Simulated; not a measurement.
## Magnetic state of Eu2BBrN2 from several starts

Wanted: the moments of Eu2BBrN2 and the energy of each order that was tried.

Program: an electronic-structure code. Level of theory: PBEsol with U = 6 eV on Eu f; plane-wave spin-polarised DFT, collinear, default PAW files, self-consistent single point. Results are calculated unless marked as measured.

## Step 1: The starting structure

Symmetry: R-3m, No. 166, trigonal system. Conventional cell: a = 4.060 Å, b = 4.060 Å, c = 26.746 Å, α = 90.00°, β = 90.00°, γ = 120.00°. Nearest to Eu lie 3 N at 2.48 Å and 3 B at 3.20 Å and 3 Br at 3.27 Å. B has 2 N at 1.35 Å and 6 Eu at 3.20 Å nearest. Br has 6 Eu at 3.27 Å nearest. Nearest to N lie 1 B at 1.35 Å and 3 Eu at 2.48 Å. Farther neighbours and most contacts between anions are not listed.

## Step 2: Order 1, typed as ferro ++

A self-consistent run from these starting moments shows which magnetic state they lead to.

All moments start parallel, the simplest order.

The input, input.yaml:

```yaml
crystal:
  lattice:
    - [2.0297721196, 1.1718894796, 8.9153820837]
    - [-2.0297721196, 1.1718894796, 8.9153820837]
    - [0.0, -2.3437789592, 8.9153820837]
  atoms:
    - { symbol: Eu, position: [0.248169, 0.248169, 0.248169], spin: 7.0 }
    - { symbol: Eu, position: [0.751831, 0.751831, 0.751831], spin: 7.0 }
    - { symbol: B, position: [0.5, 0.5, 0.5] }
    - { symbol: Br, position: [0.0, 0.0, 0.0] }
    - { symbol: "N", position: [0.44936, 0.44936, 0.44936] }
    - { symbol: "N", position: [0.55064, 0.55064, 0.55064] }
magnetization:
  spin_polarized: true
kpoints:
  mp_grid: { grid: [10, 10, 10] }
hamiltonian:
  xc: pbesol
  hubbard:
    sites: [{ species: Eu, l: f, u_eff: 6.0 }]
    projectors: ortho-atomic
scf:
  occupations: { method: fermi_dirac, width: 0.05 }
checkpoint:
  write: ground.run
  compress: false
  write_wavefunctions: false
  write_every: 100000
```

Launch:

```sh
dft run input.yaml --threads 4 --pin off --max-ram 8192MiB --backend cpu --events-out ev --progress --plain --runs-dir out
```

Numbers of over 12 decimals in the logs are rounded to 6 here.

The log of the run:

```text
basis.fft_grid_basis auto: the FFT boxes are laid along the combinations [[1, 0, -1], [0, 1, -1], [0, 0, 1]] of the cell's own vectors, 4.060, 4.060 and 9.218 Å long. The dense box has 30×30×64 points. Along the cell's own vectors, as sized, it would have 64×64×64, 4.55 times as many. Of the 12 symmetry operations that the crystal satisfies within crystal.symmetry.tolerance (time reversal apart; of a slab, those that [...]
Engine: dft, x86_64-unknown-linux-gnu
Pseudopotentials: kind: paw
Pseudopotential: Eu, paw, valence charge 17, recommended cutoff 420 eV (normal), Eu.paw
Pseudopotential: B, paw, valence charge 3, recommended cutoff 420 eV (normal), B.paw
Pseudopotential: Br, paw, valence charge 7, recommended cutoff 420 eV (normal), Br.paw
Pseudopotential: N, paw, valence charge 5, recommended cutoff 420 eV (normal), N.paw
Functional definition: PBEsol
  exchange = pbesol_x
  correlation = pbesol_c
Crystal: 6 atoms, lattice volume = 127.240 Å³
Basis set: ecut = 420 eV, 2501 PW (Γ), FFT grids on a1−a3, a2−a3, a3
Bands: 45, of which v1, the nominal top of the filled ones, is band 27 counted from 1 (26 counted from 0)
Symmetry: 12 space group operations
Space group: R-3m (ITA 166), of the structure as read, at distance tolerance 5.0e-5 Å
Magnetic group: BNS 166.97 (UNI 1327), of the structure as read, at distance tolerance 5.0e-5 Å
k-points: 116 of 1000
Non-local potential: Eu, projectors of the file, l = 0: 3, l = 1: 2, l = 2: 2, l = 3: 3
Non-local potential: B, projectors of the file, l = 0: 2, l = 1: 2, l = 2: 1
Non-local potential: Br, projectors of the file, l = 0: 2, l = 1: 2, l = 2: 2
Non-local potential: N, projectors of the file, l = 0: 2, l = 1: 2, l = 2: 1
PAW form: soft (Blöchl's): semilocal exchange-correlation on the pseudo side does not see the compensation charge
PAW frozen core: Eu, regenerated for the run's functional, and the local potential with it (the file was generated under x = pbe(κ = 0.804, μ = 0.219515), c = pbe(β = 0.066725))
PAW frozen core: B, regenerated for the run's functional, and the local potential with it (the file was generated under x = pbe(κ = 0.804, μ = 0.219515), c = pbe(β = 0.066725))
PAW frozen core: Br, regenerated for the run's functional, and the local potential with it (the file was generated under x = pbe(κ = 0.804, μ = 0.219515), c = pbe(β = 0.066725))
PAW frozen core: N, regenerated for the run's functional, and the local potential with it (the file was generated under x = pbe(κ = 0.804, μ = 0.219515), c = pbe(β = 0.066725))
PAW one-centre angular grid: Eu, 590 points (default); XC on 64 Gauss nodes
PAW one-centre angular grid: B, 110 points (default); XC on 64 Gauss nodes
PAW one-centre angular grid: Br, 110 points (default); XC on 64 Gauss nodes
PAW one-centre angular grid: N, 110 points (default); XC on 64 Gauss nodes
Initial density: superposition of atomic densities (chi_scale 0.1, normalization cell, long waves kept (reshape's long-wave potential 0.38 eV rms))
Initial wavefunctions: pseudopotential atomic-orbital guess
Functional: x = pbesol(κ = 0.804, μ = 0.123457), c = pbesol(β = 0.046)
SCF iter   1: F=—  HF=-20984.585143 eV  |F-HF|=—  |Δ(HF+E_count)|=         —  Δρ=7.08e-2 (↑7.08e-2 ↓5.44e-2)  dr2=2.26e1  dr2_m=1.14e0  M=13.958 μB ∫|m|=14.044 μB  β_m=0.30  ethr=3.10e-3  ⟨swp⟩=6.1  Hψ=44569  notcnv=0  defer=311
preconditioner: auto → Kerker (q_TF=auto, 2.365 Å⁻¹)  [metal: Δε(μ)=0.008 eV  Ē_g=14.567 eV  σ=0.050 eV  W_gap=0.04  n_scr=30 (ndim 8)  ℏωp=23.3 eV  f_vac=0.000  D(μ)=0.52/eV (n_scr^D=2)]
spin=Collinear: Kerker preconditioning applied to the charge; magnetization (m = ρ↑ − ρ↓) channel mixes plain (no charge-response kernel on spin).
SCF iter   2: F=—  HF=-20983.059509 eV  |F-HF|=—  |Δ(HF+E_count)|=    1.53e0  Δρ=4.38e-2 (↑4.38e-2 ↓3.30e-2)  dr2=1.02e1  dr2_m=5.12e-1  M=13.994 μB ∫|m|=14.106 μB  β_m=0.50  ethr=3.10e-3  ⟨swp⟩=3.5  Hψ=25822  notcnv=0
SCF iter   3: F=—  HF=-20983.180220 eV  |F-HF|=—  |Δ(HF+E_count)|=   1.21e-1  Δρ=1.66e-2 (↑1.66e-2 ↓1.18e-2)  dr2=2.32e0  dr2_m=4.26e-2  M=14.000 μB ∫|m|=14.208 μB  β_m=0.69  ethr=3.10e-3  ⟨swp⟩=3.6  Hψ=27611  notcnv=0
SCF iter   4: F=—  HF=-20982.903854 eV  |F-HF|=—  |Δ(HF+E_count)|=   2.76e-1  Δρ=6.91e-3 (↑6.91e-3 ↓4.97e-3)  dr2=6.02e-1  dr2_m=9.48e-3  M=14.000 μB ∫|m|=14.238 μB  β_m=0.80  ethr=3.10e-3  ⟨swp⟩=5.7  Hψ=30392  notcnv=0  defer=13
SCF iter   5: F=—  HF=-20982.852059 eV  |F-HF|=—  |Δ(HF+E_count)|=   5.18e-2  Δρ=3.10e-3 (↑3.10e-3 ↓3.04e-3)  dr2=2.90e-1  dr2_m=6.50e-4  M=14.000 μB ∫|m|=14.246 μB  β_m=0.87  ethr=1.11e-3  ⟨swp⟩=3.6  Hψ=20186  notcnv=0  defer=10
SCF iter   6: F=—  HF=-20982.828330 eV  |F-HF|=—  |Δ(HF+E_count)|=   2.37e-2  Δρ=3.11e-3 (↑3.11e-3 ↓1.98e-3)  dr2=1.21e-1  dr2_m=1.19e-3  M=14.000 μB ∫|m|=14.243 μB  β_m=0.84  ethr=5.38e-4  ⟨swp⟩=5.3  Hψ=23756  notcnv=0  defer=24
SCF iter   7: F=—  HF=-20982.799122 eV  |F-HF|=—  |Δ(HF+E_count)|=   2.92e-2  Δρ=1.01e-3 (↑1.01e-3 ↓9.78e-4)  dr2=3.72e-2  dr2_m=2.78e-5  M=14.000 μB ∫|m|=14.249 μB  β_m=0.92  ethr=2.23e-4  ⟨swp⟩=4.8  Hψ=23328  notcnv=0  defer=12
SCF iter   8: F=—  HF=-20982.794603 eV  |F-HF|=—  |Δ(HF+E_count)|=   4.52e-3  Δρ=4.76e-4 (↑4.76e-4 ↓4.45e-4)  dr2=4.36e-3  dr2_m=9.43e-6  M=14.000 μB ∫|m|=14.250 μB  β_m=0.96  ethr=6.88e-5  ⟨swp⟩=4.8  Hψ=23675  notcnv=0  defer=15
SCF iter   9: F=—  HF=-20982.798712 eV  |F-HF|=—  |Δ(HF+E_count)|=   4.11e-3  Δρ=8.49e-4 (↑8.49e-4 ↓2.04e-4)  dr2=1.39e-3  dr2_m=1.87e-4  M=14.000 μB ∫|m|=14.247 μB  β_m=0.98  ethr=8.07e-6  ⟨swp⟩=2.8  Hψ=19261  notcnv=0  defer=4
SCF iter  10: F=—  HF=-20982.799275 eV  |F-HF|=—  |Δ(HF+E_count)|=   5.64e-4  Δρ=1.96e-4 (↑1.96e-4 ↓1.89e-4)  dr2=2.31e-4  dr2_m=4.60e-6  M=14.000 μB ∫|m|=14.248 μB  β_m=0.96  ethr=2.57e-6  ⟨swp⟩=2.7  Hψ=20557  notcnv=0  defer=3
SCF iter  11: F=—  HF=-20982.799349 eV  |F-HF|=—  |Δ(HF+E_count)|=   7.31e-5  Δρ=1.38e-4 (↑1.38e-4 ↓5.04e-5)  dr2=4.05e-5  dr2_m=4.53e-6  M=14.000 μB ∫|m|=14.249 μB  β_m=0.98  ethr=4.28e-7  ⟨swp⟩=2.1  Hψ=14412  notcnv=0  defer=2
Initial density: handed on by an earlier stage of this run
iter 1 solved again at ethr=8.26e-8 eV; its pass at ethr=1.85e-6 eV (dr2=4.46e-5 eV) is discarded
SCF iter   1: F=—  HF=-20982.799409 eV  |F-HF|=—  |Δ(HF+E_count)|=         —  Δρ=5.62e-5 (↑5.62e-5 ↓4.94e-5)  dr2=2.65e-5  dr2_m=1.28e-7  M=14.000 μB ∫|m|=14.249 μB  ethr=8.26e-8  ⟨swp⟩=3.0  Hψ=86526  notcnv=0
iteration 1: the SCF starts in the orbital order of the open f shells that the search before it chose, by its bands or by converging an SCF in each of two, with that order's moments; no other order was found more than 0.2 meV higher (one found slightly lower counts as degenerate)
preconditioner: auto → Resta (q_TF=auto, 2.365 Å⁻¹)  ε∞=3.8  [insulator: Δε(μ)=1.472 eV  Ē_g=13.888 eV  σ=0.050 eV  W_gap=1.00  n_scr=30 (ndim 8)  ℏωp=23.3 eV  f_vac=0.034  D(μ)=0.00/eV (n_scr^D=0)  ε∞_Penn≈3.8]
spin=Collinear: Resta preconditioning applied to the charge; magnetization (m = ρ↑ − ρ↓) channel mixes plain (no charge-response kernel on spin).
SCF iter   2: F=—  HF=-20982.799433 eV  |F-HF|=—  |Δ(HF+E_count)|=   2.33e-5  Δρ=5.98e-5 (↑5.98e-5 ↓4.94e-5)  dr2=3.17e-5  dr2_m=4.37e-7  M=14.000 μB ∫|m|=14.249 μB  β_m=0.30  ethr=4.90e-8  ⟨swp⟩=2.0  Hψ=18281  notcnv=0
SCF iter   3: F=—  HF=-20982.799427 eV  |F-HF|=—  |Δ(HF+E_count)|=   5.90e-6  Δρ=2.39e-5 (↑2.39e-5 ↓2.01e-5)  dr2=8.46e-6  dr2_m=7.79e-8  M=14.000 μB ∫|m|=14.249 μB  β_m=0.41  ethr=4.90e-8  ⟨swp⟩=2.0  Hψ=11737  notcnv=0
SCF iter   4: F=—  HF=-20982.799425 eV  |F-HF|=—  |Δ(HF+E_count)|=   1.97e-6  Δρ=8.58e-6 (↑8.58e-6 ↓6.24e-6)  dr2=6.17e-7  dr2_m=1.25e-8  M=14.000 μB ∫|m|=14.249 μB  β_m=0.50  ethr=1.57e-8  ⟨swp⟩=2.1  Hψ=12140  notcnv=0
SCF iter   5: F=-20982.799425 eV  HF=-20982.799425 eV  |F-HF|=3.12e-8  |Δ(HF+E_count)|=   1.47e-7  Δρ=3.68e-6 (↑3.68e-6 ↓2.78e-6)  dr2=7.08e-8  dr2_m=1.19e-9  M=14.000 μB ∫|m|=14.249 μB  ethr=1.85e-10  ⟨swp⟩=4.7  Hψ=39017  notcnv=0
SCF 1 converged in 5 iterations: F = -20982.799425 eV  dr2 = 7.08e-8
  greatest PAW one-centre occupation: 1.000 electrons in one spin orbital (limit 2), on the Eu atom at site 1 (counted from 0), in its partial waves of l = 0
SCF converged after 16 iterations (11 of them in the search for the orbital order of the open f shells)
Magnetization: 14.0000 μB (34.0000 up, 20.0000 down)
Absolute magnetization: 14.2486 μB (∫|ρ↑−ρ↓|, with the PAW one-centre terms)
Spin contamination: 0.0160 ħ² per cell (⟨S²⟩ above its minimum at these occupations)
Per-site moments (μB) at R_I (Å): [(6.730459, 1.025016), (6.730459, 1.025016), (-0.00212925, 0.558700), (-0.014257, 1.348172), (-0.030977, 0.558700), (-0.030977, 0.558700)]
Free energy (F): -20982.799425 eV
Harris-Foulkes:  -20982.799425 eV  (|F-HF|=3.12e-8)
Internal energy: -20982.799425 eV  (E = F + TS)
E sigma→0 (E₀):  -20982.799425 eV
Entropy (-TS):   -0.000000 eV (-0.000 meV/atom)
Fermi energy:    8.393371 eV
--- Per-component energies (eV) ---
  E_band       = -95.866246
  E_kinetic    = 1141.175995
  E_local      = -5216.814210  (includes V_loc(G=0)·N_el)
  E_nonlocal   = 1145.296168
  E_hartree    = 2041.810155
  E_xc         = -761.585148
  E_vxc        = -694.896349  (∫ρ·V_xc dr)
  E_hubbard    = 0.360802  (on-site DFT+U / exact-exchange correction)
  E_vhub       = -41.099427  (the Hubbard potential's part of the band-sum identity)
  E_paw        = -15107.506177  (= ΣΔE_a)
  E_vpaw       = -513.143905  (= ΣTr[D̂ρ^β])
  E_aug_tail   = 0.000182  (compensation charges beyond the density's cutoff)
  E_ewald      = -4226.874032
  E_core_change = 1.336841  (= ΣΔE_core)
  E_smearing   = -0.000000  (= −TS)
  E_closure    = -0.000000  (closes the sum)
  Σ components = -20982.799425   (vs F -20982.799425, Δ=0.00e0)
--- Band table (eV; the first three rows and the last of 232) ---
  k-point 0 ↑: bands = [... 23 lower, 6.9995, 7.0281, 7.0391, 7.0391, 7.1399, 7.1401, 7.2100, 7.2100, ... 14 higher]
  k-point 1 ↑: bands = [... 23 lower, 6.9982, 7.0074, 7.0376, 7.0876, 7.0971, 7.1309, 7.1682, 7.2251, ... 14 higher]
  k-point 2 ↑: bands = [... 23 lower, 6.9917, 7.0061, 7.0285, 7.0599, 7.1134, 7.1193, 7.1500, 7.1612, ... 14 higher]
  k-point 115 ↓: bands = [... 23 lower, 12.1193, 12.1193, 13.1594, 13.1594, 13.2350, 13.3525, 13.3525, 15.6793, ... 14 higher]
Occupation matrices written to <dir>
```

Run time: 41 s. Hardware: 4 threads of AMD EPYC 7R13 (Zen 3), shared host; peak memory 1.4 GiB.

Site moment by atom:

```csv
atom,site moment (μB)
Eu1,6.73
Eu2,6.73
B3,0.00
Br4,-0.01
N5,-0.03
N6,-0.03
```

The run ends ferromagnetic, with moments up to 6.73 μB.

## Step 3: Run 2 (antiferro q=(0,0,1/2) +−+−)

Wavevectors q are in fractions of the reciprocal vectors of the first cell as typed.

Opposed moments come next; the k mesh has the same density, so that energies compare.

This order needs a doubled cell of 12 atoms.

input.yaml, the sections that differ from step 2:

```yaml
crystal:
  lattice:
    - [2.0297721196, 1.1718894796, 8.9153820837]
    - [-2.0297721196, 1.1718894796, 8.9153820837]
    - [0.0, -4.6875579184, 17.8307641674]
  atoms:
    - { symbol: Eu, position: [0.248169, 0.248169, 0.1240845], spin: 7.0 }
    - { symbol: Eu, position: [0.248169, 0.248169, 0.6240845], spin: -7.0 }
    - { symbol: Eu, position: [0.751831, 0.751831, 0.3759155], spin: 7.0 }
    - { symbol: Eu, position: [0.751831, 0.751831, 0.8759155], spin: -7.0 }
    - { symbol: B, position: [0.5, 0.5, 0.25] }
    - { symbol: B, position: [0.5, 0.5, 0.75] }
    - { symbol: Br, position: [0.0, 0.0, 0.0] }
    - { symbol: Br, position: [0.0, 0.0, 0.5] }
    - { symbol: "N", position: [0.44936, 0.44936, 0.22468] }
    - { symbol: "N", position: [0.44936, 0.44936, 0.72468] }
    - { symbol: "N", position: [0.55064, 0.55064, 0.27532] }
    - { symbol: "N", position: [0.55064, 0.55064, 0.77532] }
kpoints:
  mp_grid: { grid: [10, 10, 5] }
# magnetization, hamiltonian, scf, checkpoint: as in step 2
```

The log of the run:

```text
basis.fft_grid_basis auto: the FFT boxes are laid along the combinations [[1, -1, 0], [0, 1, 0], [-1, -1, 1]] of the cell's own vectors, 4.060, 9.218 and 7.031 Å long. The dense box has 30×64×48 points. Along the cell's own vectors, as sized, it would have 64×64×125, 5.56 times as many. Of the 4 symmetry operations that the crystal satisfies within crystal.symmetry.tolerance (time reversal apart; of a slab, those tha [...]
Engine: dft, x86_64-unknown-linux-gnu
Pseudopotentials: kind: paw
Pseudopotential: Eu, paw, valence charge 17, recommended cutoff 420 eV (normal), Eu.paw
Pseudopotential: B, paw, valence charge 3, recommended cutoff 420 eV (normal), B.paw
Pseudopotential: Br, paw, valence charge 7, recommended cutoff 420 eV (normal), Br.paw
Pseudopotential: N, paw, valence charge 5, recommended cutoff 420 eV (normal), N.paw
Functional definition: PBEsol
  exchange = pbesol_x
  correlation = pbesol_c
Crystal: 12 atoms, lattice volume = 254.481 Å³
Basis set: ecut = 420 eV, 5009 PW (Γ), FFT grids on a1−a2, a2, −a1−a2+a3
Bands: 86, of which v1, the nominal top of the filled ones, is band 54 counted from 1 (53 counted from 0)
Symmetry: 4 space group operations
Space group: C2/m (ITA 12), of the structure as read, at distance tolerance 6.3e-5 Å
Magnetic group: BNS 12.63 (UNI 70), of the structure as read, at distance tolerance 6.3e-5 Å
k-points: 141 of 500
Non-local potential: Eu, projectors of the file, l = 0: 3, l = 1: 2, l = 2: 2, l = 3: 3
Non-local potential: B, projectors of the file, l = 0: 2, l = 1: 2, l = 2: 1
Non-local potential: Br, projectors of the file, l = 0: 2, l = 1: 2, l = 2: 2
Non-local potential: N, projectors of the file, l = 0: 2, l = 1: 2, l = 2: 1
PAW form: soft (Blöchl's): semilocal exchange-correlation on the pseudo side does not see the compensation charge
PAW frozen core: Eu, regenerated for the run's functional, and the local potential with it (the file was generated under x = pbe(κ = 0.804, μ = 0.219515), c = pbe(β = 0.066725))
PAW frozen core: B, regenerated for the run's functional, and the local potential with it (the file was generated under x = pbe(κ = 0.804, μ = 0.219515), c = pbe(β = 0.066725))
PAW frozen core: Br, regenerated for the run's functional, and the local potential with it (the file was generated under x = pbe(κ = 0.804, μ = 0.219515), c = pbe(β = 0.066725))
PAW frozen core: N, regenerated for the run's functional, and the local potential with it (the file was generated under x = pbe(κ = 0.804, μ = 0.219515), c = pbe(β = 0.066725))
PAW one-centre angular grid: Eu, 590 points (default); XC on 64 Gauss nodes
PAW one-centre angular grid: B, 110 points (default); XC on 64 Gauss nodes
PAW one-centre angular grid: Br, 110 points (default); XC on 64 Gauss nodes
PAW one-centre angular grid: N, 110 points (default); XC on 64 Gauss nodes
[...]
SCF iter   7: F=—  HF=-41965.576369 eV  |F-HF|=—  |Δ(HF+E_count)|=   5.44e-2  Δρ=1.06e-3 (↑1.06e-3 ↓1.06e-3)  dr2=7.66e-2  dr2_m=5.90e-5  M=-0.000 μB ∫|m|=28.325 μB  β_m=0.92  ethr=2.30e-4  ⟨swp⟩=7.5  Hψ=55433  notcnv=0  defer=360
SCF iter   8: F=—  HF=-41965.574175 eV  |F-HF|=—  |Δ(HF+E_count)|=   2.19e-3  Δρ=5.68e-4 (↑5.68e-4 ↓5.42e-4)  dr2=9.54e-3  dr2_m=4.40e-5  M=0.000 μB ∫|m|=28.316 μB  β_m=0.96  ethr=7.09e-5  ⟨swp⟩=7.0  Hψ=56984  notcnv=0  defer=220
SCF iter   9: F=—  HF=-41965.583732 eV  |F-HF|=—  |Δ(HF+E_count)|=   9.56e-3  Δρ=5.97e-4 (↑5.97e-4 ↓4.60e-4)  dr2=2.53e-3  dr2_m=2.52e-4  M=-0.000 μB ∫|m|=28.303 μB  β_m=0.98  ethr=8.83e-6  ⟨swp⟩=4.7  Hψ=48810  notcnv=0  defer=122
SCF iter  10: F=—  HF=-41965.586154 eV  |F-HF|=—  |Δ(HF+E_count)|=   2.42e-3  Δρ=4.01e-4 (↑2.30e-4 ↓4.01e-4)  dr2=7.87e-4  dr2_m=1.03e-4  M=0.000 μB ∫|m|=28.295 μB  β_m=0.99  ethr=2.34e-6  ⟨swp⟩=3.3  Hψ=46379  notcnv=0  defer=63
SCF iter  11: F=—  HF=-41965.586519 eV  |F-HF|=—  |Δ(HF+E_count)|=   3.65e-4  Δρ=2.55e-4 (↑1.70e-4 ↓2.55e-4)  dr2=2.32e-4  dr2_m=4.81e-5  M=-0.000 μB ∫|m|=28.295 μB  β_m=0.76  ethr=7.28e-7  ⟨swp⟩=3.2  Hψ=45863  notcnv=0  defer=49
Initial density: handed on by an earlier stage of this run
iter 1 solved again at ethr=2.27e-7 eV; its pass at ethr=9.26e-7 eV (dr2=2.45e-4 eV) is discarded
SCF iter   1: F=—  HF=-41965.586630 eV  |F-HF|=—  |Δ(HF+E_count)|=         —  Δρ=2.50e-4 (↑2.50e-4 ↓1.80e-4)  dr2=2.58e-4  dr2_m=4.76e-5  M=-0.000 μB ∫|m|=28.293 μB  ethr=2.27e-7  ⟨swp⟩=8.0  Hψ=212916  notcnv=0  defer=8
iteration 1: the SCF starts in the orbital order of the open f shells that the search before it chose, by its bands or by converging an SCF in each of two, with that order's moments; no other order was found more than 0.2 meV higher (one found slightly lower counts as degenerate)
preconditioner: auto → Resta (q_TF=auto, 2.365 Å⁻¹)  ε∞=4.1  [insulator: Δε(μ)=1.682 eV  Ē_g=13.209 eV  σ=0.050 eV  W_gap=1.00  n_scr=54 (ndim 8)  ℏωp=23.3 eV  f_vac=0.034  D(μ)=0.00/eV (n_scr^D=0)  ε∞_Penn≈4.1]
spin=Collinear: Resta preconditioning applied to the charge; magnetization (m = ρ↑ − ρ↓) channel mixes plain (no charge-response kernel on spin).
SCF iter   2: F=—  HF=-41965.587109 eV  |F-HF|=—  |Δ(HF+E_count)|=         —  Δρ=4.84e-4 (↑4.84e-4 ↓3.68e-4)  dr2=1.18e-3  dr2_m=1.49e-4  M=0.000 μB ∫|m|=28.294 μB  β_m=0.30  ethr=2.27e-7  ⟨swp⟩=3.4  Hψ=50214  notcnv=0  defer=4
Mixer restart at iter 2: flushing history
SCF iter   3: F=—  HF=-41965.586529 eV  |F-HF|=—  |Δ(HF+E_count)|=   5.80e-4  Δρ=1.36e-4 (↑1.36e-4 ↓1.09e-4)  dr2=1.48e-4  dr2_m=8.20e-6  M=0.000 μB ∫|m|=28.294 μB  β_m=0.35  ethr=2.27e-7  ⟨swp⟩=2.6  Hψ=48524  notcnv=0  defer=38
SCF iter   4: F=—  HF=-41965.586474 eV  |F-HF|=—  |Δ(HF+E_count)|=   5.45e-5  Δρ=2.42e-5 (↑1.90e-5 ↓2.42e-5)  dr2=1.12e-5  dr2_m=1.32e-7  M=0.000 μB ∫|m|=28.294 μB  β_m=0.59  ethr=1.37e-7  ⟨swp⟩=2.4  Hψ=40626  notcnv=0  defer=76
SCF iter   5: F=—  HF=-41965.586469 eV  |F-HF|=—  |Δ(HF+E_count)|=   4.94e-6  Δρ=9.00e-6 (↑9.00e-6 ↓7.28e-6)  dr2=4.26e-7  dr2_m=5.94e-8  M=0.000 μB ∫|m|=28.294 μB  β_m=0.80  ethr=1.04e-8  ⟨swp⟩=2.0  Hψ=38791  notcnv=0  defer=86
SCF iter   6: F=—  HF=-41965.586469 eV  |F-HF|=—  |Δ(HF+E_count)|=   2.49e-7  Δρ=6.96e-6 (↑6.96e-6 ↓5.63e-6)  dr2=3.63e-7  dr2_m=7.31e-9  M=0.000 μB ∫|m|=28.294 μB  β_m=0.73  ethr=3.94e-10  ⟨swp⟩=2.0  Hψ=40291  notcnv=0  defer=85
Error: SIGTERM received: cancelled by the caller after 6 completed SCF iterations
```

Elapsed: 5 min, on 4 threads; peak memory 4.7 GiB.

The run was cut off at its time limit.

The program's message: “Error: SIGTERM received: cancelled by the caller after 6 completed SCF iterations”

(Continued in part 2 of 2.)

[Logs and program files are shortened in this print: banners, set-up blocks, solver, clock and traceback lines can be left out without a mark of their own.]

[Logs are printed without paths, hosts, clocks, repeated set-up lines and the standing remarks that a program may print on its own settings, such as how far it seeks lower states.]

[Hosts, paths, dates, database ids (printed as entryN), source tags and the programs' standing remarks are cut or masked in the printed files.]

[Where a cell is said to come from a database of computed structures, the database is the Materials Project.]
